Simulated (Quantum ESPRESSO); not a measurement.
# Core-hole calculation of the O K edge in AlBiO3 (R3c), part 3 of 4

Aim: the near-edge shape at the O K edge of AlBiO3 (R3c), and what the core hole does to it.

Quantum ESPRESSO 7.5; X-ray absorption near-edge structure, plane-wave PAW PBEsol, one-electron final states by a Lanczos continued fraction.

So far. Step 2 (The field without a hole): The mesh shows a gap of 2.84 eV, so the hole is first treated in a charged cell, without the excited electron. Step 3 (Spectrum without a core hole, O atom 5): Main maxima below 24 eV (height): 3.0 eV (2.00), 7.4 eV (0.74), 10.5 eV (2.66), 15.4 eV (0.74) and 21.2 eV (0.76). A K edge sees empty p states on the absorber.

## Step 8: Spectrum with FCH, O atom 5

The Lanczos recursion gives the spectrum without computing empty bands; each polarisation needs a run of its own on the full k mesh. xe0 is set between filled and empty states, and states below it are cut. The file of filecore holds the core orbital, taken from the hole-free data set.

The input, xspectra.in:

```
&input_xspectra
   calculation='xanes_dipole', edge='K'
   prefix='x', outdir='tmp', xiabs=3, xe0=12.0368
   xonly_plot=.false., x_save_file='xanes.sav'
   xniter=3000, xcheck_conv=20, xerror=0.005
   xcoordcrys=.false., xepsilon(1)=1, xepsilon(2)=0, xepsilon(3)=0
/
&plot
   xnepoint=413, xemin=-10, xemax=45, terminator=.true., cut_occ_states=.true.
   xgamma=0.4
/
&pseudos
   filecore='../O.wfc'
/
&cut_occ
   cut_desmooth=0.1, cut_stepl=0.05, cut_stepu=0.05, cut_ierror=1e-5
/
6 6 6 0 0 0
```

xspectra_1.in, as its differences from xspectra.in of step 8:

```diff
@@ -5,3 +5,3 @@
    xniter=3000, xcheck_conv=20, xerror=0.005
-   xcoordcrys=.false., xepsilon(1)=1, xepsilon(2)=0, xepsilon(3)=0
+   xcoordcrys=.false., xepsilon(1)=0, xepsilon(2)=1, xepsilon(3)=0
 /
```

xspectra_2.in, as its differences from xspectra_1.in of step 8:

```diff
@@ -5,3 +5,3 @@
    xniter=3000, xcheck_conv=20, xerror=0.005
-   xcoordcrys=.false., xepsilon(1)=0, xepsilon(2)=1, xepsilon(3)=0
+   xcoordcrys=.false., xepsilon(1)=0, xepsilon(2)=0, xepsilon(3)=1
 /
```

On the command line:

```sh
> OMP_NUM_THREADS=1 mpirun --oversubscribe --bind-to none -np 4 xspectra.x -nk 4 -in xspectra.in > xspectra.out
```

Output:

```text
     [... banner and references ...]
Reading input_file

     calculation: xanes_dipole

     xepsilon  [cartesian coordinates]:   1.000000   0.000000   0.000000

     xonly_plot: FALSE
        => complete calculation: Lanczos + spectrum plot

     filecore (core-wavefunction file): ../O.wfc

     main plot parameters:
        cut_occ_states: TRUE
        gamma_mode:  constant
        -> using xgamma [eV]:  0.40
        xemin [eV]: -10.00
        xemax [eV]:  45.00
        xnepoint:  413
        xe0 [eV]:  12.036800 (energy zero read in input file)

     WARNING: variable ef_r is obsolete

                      Reading SCF save directory: x.save

     tmp/x.save/

     Exchange-correlation= PBESOL
                           (   1   4  10   8   0   0   0)

     G-vector sticks info

                           Getting the Fermi energy

     From SCF save directory:
        ehomo [eV]:   10.5743 (highest occupied level)
        elumo [eV]:   13.4992 (lowest occupied level)
        ef    [eV]:   10.5743

     -> ef (in eV) will be written in x_save_file

                           Energy zero of the spectrum

     -> ef will NOT be used as energy zero of the spectrum
       (because xe0 read in input file)

     G-vector sticks info

     bravais-lattice index     =            0
     lattice parameter (alat)  =      10.1581  a.u.
     unit-cell volume          =     753.9215 (a.u.)^3
     number of atoms/cell      =           10
     number of atomic types    =            4
     number of electrons       =        72.00
     number of Kohn-Sham states=           40
     kinetic-energy cutoff     =      50.0000  Ry
     charge density cutoff     =     510.0000  Ry
     Exchange-correlation= PBESOL
                           (   1   4  10   8   0   0   0)

     celldm(1)=  10.158143  celldm(2)=   0.000000  celldm(3)=   0.000000
     celldm(4)=   0.000000  celldm(5)=   0.000000  celldm(6)=   0.000000

     crystal axes: (cart. coord. in units of alat)
               a(1) = (  -1.000000   0.000000   0.000000 )
               a(2) = (   0.500000  -0.866025   0.000000 )
               a(3) = (   0.500000   0.288675   0.830525 )

     reciprocal axes: (cart. coord. in units 2 pi/alat)
               b(1) = ( -1.000000 -0.577350  0.802706 )
               b(2) = (  0.000000 -1.154701  0.401353 )
               b(3) = (  0.000000  0.000000  1.204058 )

     PseudoPot. #1 for Bi:     Pseudo is Projector augmented-wave + core cor, Zval = 15.0

     PseudoPot. #2 for Al:     Pseudo is Projector augmented-wave + core cor, Zval =  3.0

     ../pp/O.pbesol-n-kjpaw-1sch.UPF
     Pseudo is Projector augmented-wave + core cor, Zval =  7.0
     Shape of augmentation charge: PSQ
     Using radial grid of 1095 points,  4 beta functions with:
                l(1) =   0
                l(2) =   0
                l(3) =   1
                l(4) =   1
     Q(r) pseudized with 0 coefficients

     ../pp/O.pbesol-n-kjpaw.UPF
     Pseudo is Projector augmented-wave + core cor, Zval =  6.0
     Shape of augmentation charge: PSQ
     Using radial grid of 1095 points,  4 beta functions with:
                l(1) =   0
                l(2) =   0
                l(3) =   1
                l(4) =   1
     Q(r) pseudized with 0 coefficients

     atomic species   valence    mass     pseudopotential
     Bi               15.00     1.00000     Bi( 1.00)
     Al                3.00     1.00000     Al( 1.00)
     O0                7.00     1.00000     O ( 1.00)
     O                 6.00     1.00000     O ( 1.00)

     No symmetry found

   Cartesian axes

     site n.     atom                  positions (alat units)
         1        Bi     tau(   1) = (   0.5000000  -0.2886751   0.4152623  )
         2        Bi     tau(   2) = (   0.0000000   0.0000000   0.0000000  )
         3        Al     tau(   3) = (   0.0000000  -0.0000000   0.6921592  )
         4        Al     tau(   4) = (   0.0000000  -0.5773503   0.2768969  )
         5        O0     tau(   5) = (  -0.2436000   0.1725700   0.5196592  )
         6        O      tau(   6) = (   0.2712500   0.1246788   0.5196592  )
         7        O      tau(   7) = (  -0.0276500  -0.2972488   0.5196592  )
         8        O      tau(   8) = (  -0.2712500  -0.4526715   0.1043969  )
         9        O      tau(   9) = (  -0.4723500  -0.0085737   0.1043969  )
        10        O      tau(  10) = (   0.2436000  -0.4047803   0.1043969  )

     number of k points=   216

     Number of k-points >= 100: set verbosity='high' to print them.

     Dense  grid:   146671 G-vectors     FFT dimensions: (  75,  75,  75)

     Smooth grid:    36067 G-vectors     FFT dimensions: (  45,  45,  48)

     The potential is recalculated from file :
     tmp/x.save/charge-density

     Starting wfcs are   50 atomic wfcs
     Checking if some PAW data can be deallocated...

               Reading core wavefunction file for the absorbing atom

     ../O.wfc successfully read

                              Attributing the PAW radii
                     for the absorbing atom [units: Bohr radius]

        PAW proj 1: r_paw(l= 0)= 1.95  (1.5*r_cut)
        PAW proj 2: r_paw(l= 0)= 1.95  (1.5*r_cut)
        PAW proj 3: r_paw(l= 1)= 2.03  (1.5*r_cut)
        PAW proj 4: r_paw(l= 1)= 2.03  (1.5*r_cut)

        NB: The calculation will not necessary use all these r_paw values.
            - For a edge in the electric-dipole approximation,
              only the r_paw(l=1) values are used.
            - For a K edge in the electric-quadrupole approximation,
              only the r_paw(l=2) values are used.

            - For a L2 or L3 edge in the electric-quadrupole approximation,

              all projectors (s, p and d) are used.

                          Starting XANES calculation
                     in the electric dipole approximation

     Method of calculation based on the Lanczos recursion algorithm
        - STEP 1: Construction of a kpoint-dependent Lanczos basis,
          in which the Hamiltonian is tridiagonal (each 'iter'
          corresponds to the calculation of one more Lanczos vector)
        - STEP 2: Calculation of the cross-section as a continued fraction
          averaged over the k-points.

     ... Begin STEP 1 ...

        Radial transition matrix element(s) used in the calculation of the
        initial vector of the Lanczos basis (|tilde{phi}_abs> normalized)
        | For PAW proj. (l=1) #1: radial matrix element =   0.159558625
        | For PAW proj. (l=1) #2: radial matrix element =   0.204266769

NB: the    54 k-point are not all listed below because npool=  4
        |-------------------------------------------------------------
        ! k-point #     1:  ( 0.0000,  0.0000,  0.0000),  0.0093,   1
        |-------------------------------------------------------------
 okvan= T
        |   Norm of the initial Lanczos vector: 0.11040539E+00
        |   Estimated error at iter     20:   1.00547694
        |   Estimated error at iter     40:   0.48532540
        |   Estimated error at iter     60:   0.44164330
        |   Estimated error at iter     80:   0.15286063
        |   Estimated error at iter    100:   0.21387245
[...]
!   => CONVERGED at iter    340 with error=  0.00488344
        |-------------------------------------------------------------
        ! k-point #     2:  ( 0.0000,  0.0000,  0.2007),  0.0093,   1
        |-------------------------------------------------------------
 okvan= T
        |   Norm of the initial Lanczos vector: 0.11039097E+00
[...]
!   => CONVERGED at iter    380 with error=  0.00470736
        |-------------------------------------------------------------
     [... 51 further k-points ...]
        ! k-point #    54:  (-0.1667, -0.4811,  1.2710),  0.0093,   1
        |-------------------------------------------------------------
 okvan= T
        |   Norm of the initial Lanczos vector: 0.11038073E+00
[...]
|   Estimated error at iter    400:   0.00952289
        |   Estimated error at iter    420:   0.00646808
        |   Estimated error at iter    440:   0.00521869
        !   => CONVERGED at iter    460 with error=  0.00224696

     Results of STEP 1 successfully written in x_save_file
     x_save_file name:
     ->  xanes.sav
     x_save_file version:  2

     ... End STEP 1 ...

     ... Begin STEP 2 ...

     The spectrum is calculated using the following parameters:
        xe0 [eV]:   12.0368
        the occupied states are elimintate from the spectrum
        xemin [eV]: -10.00
        xemax [eV]:  45.00
        xnepoint:  413
        constant broadening parameter [eV]:    0.400
        Core level energy [eV]:  -543.1
         (from electron binding energy of neutral atoms in X-ray data booklet)

     Cross-section successfully written in xanes.dat

     ... End STEP 2 ...

                                END JOB XSpectra
```

It took 2.8 min on 4 MPI ranks of Intel Xeon 6975P-C (Granite Rapids), shared host; peak memory 0.23 GiB; 11 min of CPU time.

The O K spectrum, O atom 5, full core hole (charged cell) (energy from the lowest empty level; intensity scaled to a mean of 1 over the first 20 eV; the points at xe0, where the cut of filled states can leave a spike, are interpolated; polarised curves are means over the symmetry-equivalent atoms):

```tsv
E (eV)	isotropic	ε ⊥ c	ε ∥ c
-2.0	0.06	0.06	0.06
-1.5	0.08	0.07	0.09
-1.0	0.11	0.10	0.12
-0.5	0.16	0.15	0.19
0.0	0.31	0.28	0.36
0.5	0.66	0.60	0.79
1.0	1.08	1.02	1.21
1.5	1.49	1.41	1.64
2.0	1.67	1.58	1.85
2.5	1.14	1.09	1.25
3.0	0.75	0.72	0.80
3.5	0.58	0.57	0.60
4.0	0.46	0.44	0.51
4.5	0.51	0.48	0.59
5.0	0.68	0.64	0.78
5.5	0.87	0.81	1.00
6.0	1.10	1.05	1.20
6.5	1.37	1.36	1.40
7.0	1.28	1.28	1.30
7.5	1.06	1.03	1.10
8.0	1.40	1.36	1.48
8.5	1.84	1.77	1.97
9.0	2.04	2.01	2.10
9.5	2.34	2.34	2.36
10.0	2.04	2.11	1.89
10.5	1.56	1.65	1.38
11.0	1.33	1.40	1.19
11.5	1.19	1.23	1.12
12.0	1.12	1.16	1.05
12.5	0.97	1.02	0.89
13.0	0.87	0.90	0.80
13.5	0.79	0.83	0.71
14.0	0.60	0.63	0.54
14.5	0.49	0.51	0.43
15.0	0.53	0.57	0.46
15.5	0.56	0.60	0.49
16.0	0.55	0.56	0.51
16.5	0.54	0.55	0.53
17.0	0.57	0.59	0.52
17.5	0.63	0.68	0.54
18.0	0.71	0.77	0.60
18.5	0.70	0.75	0.60
19.0	0.69	0.72	0.62
19.5	0.71	0.74	0.67
20.0	0.76	0.76	0.75
20.5	0.76	0.76	0.75
21.0	0.71	0.72	0.69
21.5	0.65	0.68	0.60
22.0	0.62	0.64	0.58
22.5	0.63	0.63	0.61
23.0	0.68	0.70	0.64
23.5	0.74	0.78	0.66
24.0	0.79	0.80	0.75
24.5	0.74	0.72	0.77
25.0	0.68	0.65	0.75
25.5	0.68	0.62	0.79
26.0	0.62	0.55	0.75
26.5	0.55	0.47	0.71
27.0	0.56	0.47	0.73
27.5	0.62	0.56	0.73
28.0	0.68	0.65	0.74
28.5	0.69	0.66	0.75
29.0	0.75	0.71	0.82
29.5	0.81	0.76	0.91
30.0	0.77	0.72	0.86
30.5	0.69	0.65	0.75
31.0	0.61	0.59	0.65
31.5	0.54	0.52	0.59
32.0	0.50	0.48	0.56
```

Main maxima below 24 eV (height): 1.9 eV (1.69), 6.7 eV (1.42), 9.5 eV (2.34), 20.2 eV (0.76) and 23.9 eV (0.79). 

The hole costs E(hole) − E(ground) = 523.49 eV, and the lowest empty level of the hole cell lies at 13.50 eV, which puts the zero at 536.99 eV. One term is added: -8.91 eV, since the hole is spin-paired here and a spin-polarised one costs that much less in the free atom (computed apart). The photon energy is then 528.08 eV. The functional and the charged cell's background leave an error in such absolute values: in the free atom PBEsol prices this hole 2.1 eV below PBE (computed apart), and PBE is itself good to a few eV.

## Step 9: Another broadening

The final state's lifetime shortens with energy, so measured features broaden above the edge; the saved Lanczos coefficients are redrawn with a width that grows.

The input, xspectra_plot.in:

```
&input_xspectra
   calculation='xanes_dipole', edge='K'
   prefix='x', outdir='tmp', xiabs=3, xe0=12.0368
   xonly_plot=.true., x_save_file='xanes.sav'
   xniter=3000, xcheck_conv=20, xerror=0.005
   xcoordcrys=.false., xepsilon(1)=1, xepsilon(2)=0, xepsilon(3)=0
/
&plot
   xnepoint=413, xemin=-10, xemax=45, terminator=.true., cut_occ_states=.true.
   gamma_mode='variable', gamma_energy(1)=4, gamma_energy(2)=25, gamma_value(1)=0.3, gamma_value(2)=2.5
/
&pseudos
   filecore='../O.wfc'
/
&cut_occ
   cut_desmooth=0.1, cut_stepl=0.05, cut_stepu=0.05, cut_ierror=1e-5
/
6 6 6 0 0 0
```

On the command line:

```sh
> OMP_NUM_THREADS=1 xspectra.x -in xspectra_plot.in > xspectra_plot.out
```

Output:

```text
     [... banner and references ...]
Reading input_file
     -------------------------------------------------------------------------

     calculation: xanes_dipole

     xonly_plot: TRUE
        => only the spectrum plot

     main plot parameters:
        cut_occ_states: TRUE
        gamma_mode:  variable
        -> first, constant up to point ( 4.00, 0.30) [eV]
        -> then, linear up to point (25.00, 2.50) [eV]
        -> finally, constant up to xemax
        xemin [eV]: -10.00
        xemax [eV]:  45.00
        xnepoint:  413
[...]
xemin [eV]: -10.00
        xemax [eV]:  45.00
        xnepoint:  413
        energy-dependent broadening parameter:
         -> first, constant up to point ( 4.00, 0.30) [eV]
         -> then, linear up to point (25.00, 2.50) [eV]
         -> finally, constant up to xemax
        Core level energy [eV]:  -543.1
         (from electron binding energy of neutral atoms in X-ray data booklet)

     Cross-section successfully written in xanes.dat

     -------------------------------------------------------------------------
                                END JOB XSpectra
     -------------------------------------------------------------------------
[key lines of the parts left out:]
Fermi level [eV]:  10.5743
```

The job ended after 7.8 s (1 MPI rank; peak memory 0.05 GiB).

With a Lorentzian half width 0.3 eV up to 4 eV, rising linearly to 2.5 eV at 25 eV (counted from xe0, 1.5 eV below the zero used here), the maxima are 1.9 eV (1.91), 6.7 eV (1.26), 9.4 eV (1.79) and 19.8 eV (0.69).

## Step 10: Another broadening

The saved Lanczos coefficients are redrawn with another constant width, to see how the features depend on it.

xspectra_plot.in, as its differences from that of step 9:

```diff
@@ -9,3 +9,3 @@
    xnepoint=413, xemin=-10, xemax=45, terminator=.true., cut_occ_states=.true.
-   gamma_mode='variable', gamma_energy(1)=4, gamma_energy(2)=25, gamma_value(1)=0.3, gamma_value(2)=2.5
+   xgamma=0.15
 /
```

Output:

```text
     [... banner and references ...]
Reading input_file
     -------------------------------------------------------------------------

     calculation: xanes_dipole

     xonly_plot: TRUE
        => only the spectrum plot

     main plot parameters:
        cut_occ_states: TRUE
        gamma_mode:  constant
        -> using xgamma [eV]:  0.15
        xemin [eV]: -10.00
        xemax [eV]:  45.00
        xnepoint:  413
        xe0 [eV]:  12.036800 (energy zero read in input file)

     WARNING: variable ef_r is obsolete

[...]
Using the following parameters:
        xe0 [eV]:   12.0368
        the occupied states are elimintate from the spectrum
        xemin [eV]: -10.00
        xemax [eV]:  45.00
        xnepoint:  413
        constant broadening parameter [eV]:    0.150
        Core level energy [eV]:  -543.1
         (from electron binding energy of neutral atoms in X-ray data booklet)

     Cross-section successfully written in xanes.dat

     -------------------------------------------------------------------------
                                END JOB XSpectra
     -------------------------------------------------------------------------
[key lines of the parts left out:]
Fermi level [eV]:  10.5743
```

Wall time 7.6 s (1 MPI rank); peak memory 0.05 GiB.

With a Lorentzian half width 0.15 eV, the maxima are 2.0 eV (2.31), 5.9 eV (1.22), 6.6 eV (1.69), 6.8 eV (1.81), 8.6 eV (2.03) and 9.4 eV (2.79).

## Step 11: Spectrum with FCH, other settings, O atom 5

Another set-up is tried: k mesh from sound to 1×1×1.

xspectra.in, as its differences from that of step 8:

```diff
@@ -17,2 +17,2 @@
 /
-6 6 6 0 0 0
+1 1 1 0 0 0
```

On the command line:

```sh
> OMP_NUM_THREADS=1 mpirun --oversubscribe --bind-to none -np 4 xspectra.x -in xspectra.in > xspectra.out
```

Output:

```text
     [... banner and references ...]
Reading input_file

     calculation: xanes_dipole

     xepsilon  [cartesian coordinates]:   1.000000   0.000000   0.000000

     xonly_plot: FALSE
        => complete calculation: Lanczos + spectrum plot

     filecore (core-wavefunction file): ../O.wfc

     main plot parameters:
        cut_occ_states: TRUE
        gamma_mode:  constant
        -> using xgamma [eV]:  0.40
        xemin [eV]: -10.00
        xemax [eV]:  45.00
        xnepoint:  413
        xe0 [eV]:  12.036800 (energy zero read in input file)

[...]
Results of STEP 1 successfully written in x_save_file
     x_save_file name:
     ->  xanes.sav
     x_save_file version:  2

     ... End STEP 1 ...

     ... Begin STEP 2 ...

     The spectrum is calculated using the following parameters:
        xe0 [eV]:   12.0368
        the occupied states are elimintate from the spectrum
        xemin [eV]: -10.00
        xemax [eV]:  45.00
        xnepoint:  413
        constant broadening parameter [eV]:    0.400
        Core level energy [eV]:  -543.1
         (from electron binding energy of neutral atoms in X-ray data booklet)

     Cross-section successfully written in xanes.dat

     ... End STEP 2 ...

                                END JOB XSpectra
```

Elapsed: 8.6 s, on 4 MPI ranks; peak memory 0.19 GiB.

The run finished. A setting was moved off its sound value on purpose, so it serves as a test and not as the result.

The fault put into the input: the spectrum is summed over the zone centre alone.

Against the first run the r.m.s. difference is 66 %. The highest intensity below 16 eV goes from 9.5 eV (2.34) to 9.6 eV (3.47).

```tsv
E (eV)	first run	this run
-2.0	0.06	0.04
-0.5	0.16	0.08
1.0	1.08	0.23
2.5	1.14	2.94
4.0	0.46	0.86
5.5	0.87	0.32
7.0	1.28	0.48
8.5	1.84	1.13
10.0	2.04	2.22
11.5	1.19	0.35
13.0	0.87	1.23
14.5	0.49	0.96
16.0	0.55	0.53
17.5	0.63	0.68
19.0	0.69	0.90
20.5	0.76	1.28
22.0	0.62	0.48
23.5	0.74	0.52
25.0	0.68	1.76
26.5	0.55	0.96
28.0	0.68	0.34
29.5	0.81	0.22
31.0	0.61	0.21
```

(Continued in part 4 of 4.)

[Banner, clock and machine lines of the logs are left out without a mark of their own.]

[Logs are printed without paths, hosts, clocks, repeated set-up lines and the standing remarks that a program may print on its own settings, such as how far it seeks lower states.]

[Hosts, paths, dates, database ids (printed as entryN), source tags and the programs' standing remarks are cut or masked in the printed files.]

[Lists of maxima count a maximum above −3 eV only where it reaches 4 % of the highest in the window and stands out from its surroundings by 2 % of it (1.5 % where it reaches 55 %); shoulders and weaker maxima are passed over, and of the rest the first, up to two pre-edge ones and the few strongest are named.]
